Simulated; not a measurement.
# Levels of theory for the phonons of NiH2O2 (P-3m1), part 4 of 4

Aim: how much do the phonons of NiH2O2 (P-3m1) hang on the functional and the potentials, and what does each cost?

DFT PBEsol+U, scalar-relativistic, plane waves, PAW; PAW set soft_1 (the session's first sound run).

So far, highest optical mode at the zone centre (no LO-TO term) (cm⁻¹): step 11 (phonons at this level, U eff Ni: 6.2 eV, level PBEsol+U, PAW; PAW set soft 1) 3618; step 13 (phonons at this level, level PBEsol, PAW; PAW set soft 1) 3561.

### Step 14. Relaxation at the next level, level LDA+U, PAW; PAW set soft 1, U eff Ni: 6.2 eV

LDA is the simplest rung. It overbinds, so a smaller cell is to be expected. The cell is relaxed at this level first, starting from the base cell; the level goes from PBEsol+U, PAW; PAW set soft_1 to LDA+U, PAW; PAW set soft_1.

This step: DFT LDA+U, scalar-relativistic, plane waves, PAW; PAW set soft_1.

Input file input.yaml:

```yaml
crystal:
  lattice:
    - [3.1411933177, 0.0, 0.0]
    - [-1.5705966589, 2.7203532113, 0.0]
    - [0.0, 0.0, 4.4577195847]
  atoms:
    - { symbol: Ni, position: [0.0, 0.0, 0.0], spin: 1.89 }
    - { symbol: H, position: [0.3333333333, 0.6666666667, 0.4462401102] }
    - { symbol: H, position: [0.6666666667, 0.3333333333, 0.5537598898] }
    - { symbol: O, position: [0.3333333333, 0.6666666667, 0.2270387609] }
    - { symbol: O, position: [0.6666666667, 0.3333333333, 0.7729612391] }
kpoints:
  mp_grid: { grid: [9, 9, 8] }
hamiltonian:
  xc: lda
  hubbard:
    sites: [{ species: Ni, l: d, u_eff: 6.2 }]
    projectors: ortho-atomic
  pseudopotentials: { kind: paw, paw: { folder: soft_1 }, xc_functional: pbe }
scf:
  occupations: { method: gaussian, width: 0.02 }
output:
  forces: true
  stress: true
  eigenvalues: true
  populations: true
magnetization:
  spin_polarized: true
relax:
  adjacent_minimum: "off"
  f_tol: 0.001
  max_steps: 60
  cell: { stress_tol: 0.01 }
```

Command:

```
> dft run input.yaml --threads 8 --pin off --max-ram 16384MiB --backend cpu --events-out ev --progress --plain --runs-dir out
```

Numbers of over 12 decimals in the logs are rounded to 6 here.

What it wrote:

```text
[...]
Crystal: 5 atoms, lattice volume = 38.092 Å³
Basis set: ecut = 420 eV, 747 PW (Γ)
Bands: 22, of which v1, the nominal top of the filled ones, is band 16 counted from 1 (15 counted from 0)
Symmetry: 12 space group operations
[...]
k-points: 81 of 648
[...]
Starting moments: Σ|m| = 1.89 μB on 1 of 5 sites
[...]
- { symbol: O, position: [0.333333, 0.666667, 0.232401] }
    - { symbol: O, position: [0.666667, 0.333333, 0.767599] }
--- Löwdin populations: 5 sites ---
  site symbol       q [e]    m [muB]
     0     Ni     16.8160     1.6499
     1      H      0.6448     0.0018
     2      H      0.6448     0.0018
     3      O      6.8464     0.1721
     4      O      6.8464     0.1721
  spilling = 0.006299 (of n_electrons = 32.000000)
[key lines of the parts left out:]
SCF converged after 7 iterations
Magnetization: 2.0000 μB (17.0000 up, 15.0000 down)
Free energy (F): -6912.938644 eV
Fermi energy:    8.841735 eV
P = ⅓ Tr σ = -0.0000 GPa (-0.000 kbar)
```

Run time: 18 s. Hardware: 8 threads of Arm Neoverse V1, shared host; peak memory 0.52 GiB.

The steps of the relaxation:

```
step  energy less that of the first step (eV)  largest force component (eV/Å)  pressure (GPa)  volume (Å³)
   1                                   0.0000                          0.3376           -5.36        38.09
   2                                  -0.0406                          0.3513           -1.36        36.01
   3                                  -0.0463                          0.0133            0.02        35.90
   4                                  -0.0465                          0.0031            0.02        35.86
   5                                  -0.0465                          0.0008            0.00        35.87
  6*                                  -0.0390                          0.0026           -0.31        35.87
   7                                  -0.0399                          0.0056            0.03        35.70
   8                                  -0.0399                          0.0013            0.00        35.71
   9                                  -0.0399                          0.0001            0.00        35.71
 10*                                  -0.0392                          0.0001           -0.02        35.71
  11                                  -0.0393                          0.0001            0.00        35.70
 12*                                  -0.0392                          0.0002            0.00        35.70
```

Relaxation steps marked * repeat the geometry before them on a plane-wave basis chosen anew for their cell, so energy and pressure can jump there.

The run keeps the 12 symmetry operations that it works with, so distortions that break them were not tested.

```
conventional cell, symmetrised  before  after  change
                         a (Å)   3.141  3.091  -1.6 %
                         b (Å)   3.141  3.091  -1.6 %
                         c (Å)   4.458  4.315  -3.2 %
              volume (Å³/atom)    7.62   7.14  -6.3 %
```

The atoms that moved most (Å, as changes of fractional coordinates times the final cell):

```csv
atom,dx,dy,dz,length
H3,0.000,0.000,-0.058,0.058
H2,0.000,0.000,0.058,0.058
O4,0.000,0.000,0.023,0.023
O5,0.000,0.000,-0.023,0.023
```

The relaxed structure:

```xyz
5
Lattice="3.0908 0.0000 0.0000 -1.5454 2.6767 0.0000 0.0000 0.0000 4.3147" Properties=species:S:1:pos:R:3 pbc="T T T"
Ni    0.0000    0.0000    0.0000
H     0.0000    1.7845    1.9829
H     1.5454    0.8922    2.3317
O     0.0000    1.7845    1.0027
O     1.5454    0.8922    3.3119
```

This step gave:

| Item | Value |
| --- | --- |
| absolute magnetization | 2.017 μB |
| site moments | 1.677, 0.001068, 0.001068, 0.05784, 0.05784 μB |
| pressure | -3.75e-5 GPa |
| gap on the k-mesh | 3.083 eV |
| volume per atom | 7.139 Å³ |
| gap by spin | 3.182, 4.342 eV |
| direct gap on mesh | 3.372 eV |

The volume is 7.14 Å³/atom, -6.3 % against the base level.

The cell shrank by 6.3 % in volume. From the first step to the last the energy fell by 0.039 eV, across changes of basis, and the largest move was 0.06 Å (H3 and 1 other atom alike).

### Step 15. Phonons at this level, U eff Ni: 6.2 eV, level LDA+U, PAW; PAW set soft 1

Phonons at this level's own cell.

input.yaml, the sections that differ from step 14:

```yaml
crystal:
  lattice:
    - [3.0907662881, 0.0, 0.0]
    - [-1.5453831441, 2.6766821226, 0.0]
    - [0.0, 0.0, 4.3146574749]
  atoms:
    - { symbol: Ni, position: [0.0, 0.0, 0.0], spin: 1.85 }
    - { symbol: H, position: [0.3333333333, 0.6666666667, 0.4595825811] }
    - { symbol: H, position: [0.6666666667, 0.3333333333, 0.5404174189] }
    - { symbol: O, position: [0.3333333333, 0.6666666667, 0.2324013117] }
    - { symbol: O, position: [0.6666666667, 0.3333333333, 0.7675986883] }
scf:
  occupations: { method: gaussian, width: 0.02 }
  convergence: { dr2_threshold: 1.0e-10 }
output:
  eigenvalues: true
  populations: true
phonons:
  method: dfpt
  dielectric: true
  rigid_motions: translations
# kpoints, hamiltonian, magnetization: as in step 14
# relax: removed
```

What it wrote:

```text
[...]
Crystal: 5 atoms, lattice volume = 35.695 Å³
Basis set: ecut = 420 eV, 699 PW (Γ), exchange–correlation on 48×48×60 points (8 copies of the dense FFT grid, shifted against one another)
Bands: 22, of which v1, the nominal top of the filled ones, is band 16 counted from 1 (15 counted from 0)
Symmetry: 12 space group operations
[...]
k-points: 81 of 648
[...]
478.92      1             2.8008
        964.78      2             0.0000
       3511.48      1             0.0000
       3624.04      1            22.1843
--- Löwdin populations: 5 sites ---
  site symbol       q [e]    m [muB]
     0     Ni     16.8160     1.6499
     1      H      0.6448     0.0018
     2      H      0.6448     0.0018
     3      O      6.8464     0.1721
     4      O      6.8464     0.1721
  spilling = 0.006299 (of n_electrons = 32.000000)
[key lines of the parts left out:]
SCF converged after 3 iterations
Magnetization: 2.0000 μB (17.0000 up, 15.0000 down)
Free energy (F): -6912.938645 eV
Fermi energy:    8.841735 eV
```

The job ended after 1.8 min (8 threads; peak memory 2.4 GiB).

Without the LO-TO term. Patterns of degenerate modes are one choice out of their space. The modes at Γ (shares of kinetic energy by element, %):

| mode | frequency (cm⁻¹) | symmetry | Ni % | H % | O % |
| --- | --- | --- | --- | --- | --- |
| 1 | 0.0 | acoustic | 63 | 2 | 35 |
| 2 | 0.0 | acoustic | 63 | 2 | 35 |
| 3 | 0.0 | acoustic | 63 | 2 | 35 |
| 4 | 335.9 | Eg | 0 | 2 | 98 |
| 5 | 335.9 | Eg | 0 | 2 | 98 |
| 6 | 365.5 | Eu | 33 | 23 | 44 |
| 7 | 365.5 | Eu | 33 | 23 | 44 |
| 8 | 424.7 | A2u | 37 | 3 | 60 |
| 9 | 470.6 | A1g | 0 | 6 | 94 |
| 10 | 472.0 | Eu | 3 | 75 | 22 |
| 11 | 472.0 | Eu | 3 | 75 | 22 |
| 12 | 964.8 | Eg | 0 | 98 | 2 |
| 13 | 964.8 | Eg | 0 | 98 | 2 |
| 14 | 3511.5 | A1g | 0 | 94 | 6 |
| 15 | 3571.9 | A2u | 0 | 94 | 6 |

The highest optical mode at the zone centre (no LO-TO term) is 3571.9 cm⁻¹, -45.9 cm⁻¹ against the base run, at a volume -6.3 % from the base. Acoustic zeros apart, the lowest mode solved is real, 336 cm⁻¹.

### Step 16. Side by side

Times are for 8 threads of Arm Neoverse V1, shared host. Results by setting:

```
no.                          level  highest optical mode at the zone centre (no LO-TO term) (cm⁻¹)  volume per atom (Å³)  lowest optical zone-centre mode (cm⁻¹)     time  memory (GiB)
  1  PBEsol+U, PAW; PAW set soft_1                                                            3618                 7.618                                   312.0    2 min           2.6
  2    PBEsol, PAW; PAW set soft_1                                                            3561                 7.388                                   318.1     84 s           2.2
  3     LDA+U, PAW; PAW set soft_1                                                            3572                 7.139                                   335.9  1.8 min           2.4
```

### Step 17. The ladder

All rungs together, with their cost.

Cost is the CPU time of the rung's last relaxation and its phonon run. Ladder, by row:

| level | volume (Å³/atom) | gap on mesh (eV) | highest optical mode at Γ (cm⁻¹) | lowest solved mode, acoustic zeros apart (cm⁻¹) | highest frequency (cm⁻¹) | zero-point energy (eV/cell) | mean ε∞ | core-minutes |
| --- | --- | --- | --- | --- | --- | --- | --- | --- |
| PBEsol+U, PAW; PAW set soft_1 | 7.618 | 3.018 | 3618 | 312 | – | – | 3.525 | 15.5 |
| PBEsol, PAW; PAW set soft_1 | 7.388 | 0.95 | 3561 | 318.1 | – | – | 4.712 | 12 |
| LDA+U, PAW; PAW set soft_1 | 7.139 | 3.083 | 3572 | 335.9 | – | – | 3.693 | 15 |

### Step 18. Results

| Item | Value |
| --- | --- |
| highest optical mode at the zone centre (no LO-TO term), PBEsol+U, PAW; PAW set soft_1 | 3618 cm⁻¹ |
| highest optical mode at the zone centre (no LO-TO term), PBEsol, PAW; PAW set soft_1 | 3561 cm⁻¹ |
| highest optical mode at the zone centre (no LO-TO term), LDA+U, PAW; PAW set soft_1 | 3572 cm⁻¹ |

**Reading.** Across the rungs the highest optical mode at the zone centre (no LO-TO term) spans 3561 cm⁻¹ (PBEsol, PAW; PAW set soft_1) to 3618 cm⁻¹ (PBEsol+U, PAW; PAW set soft_1), a spread of 1.6 % of the base value, while the cell spans 7.14 (LDA+U, PAW; PAW set soft_1) to 7.62 Å³/atom (PBEsol+U, PAW; PAW set soft_1). The phonon runs cost from 10 min (PBEsol, PAW; PAW set soft_1) to 14 min (PBEsol+U, PAW; PAW set soft_1) of CPU time. The lowest optical mode at Γ spans 312 cm⁻¹ (PBEsol+U, PAW; PAW set soft_1) to 336 cm⁻¹ (LDA+U, PAW; PAW set soft_1). The magnetic start carried on was not the lowest tried: another (antiferromagnetic, q = (0.5, 0.5, 0)) ended 0.7 meV/atom lower in single points. The magnetic state is the one that the run reached from its starting moments; a lower one was not ruled out. The PAW files were made for PBE and serve the other functionals too. These are harmonic frequencies at zero temperature: anharmonic shifts, linewidths and thermal expansion are left out.

[Logs are printed without paths, hosts, clocks, repeated set-up lines and the standing remarks that a program may print on its own settings, such as how far it seeks lower states.]

[Hosts, paths, dates, database ids (printed as entryN), source tags and the programs' standing remarks are cut or masked in the printed files.]
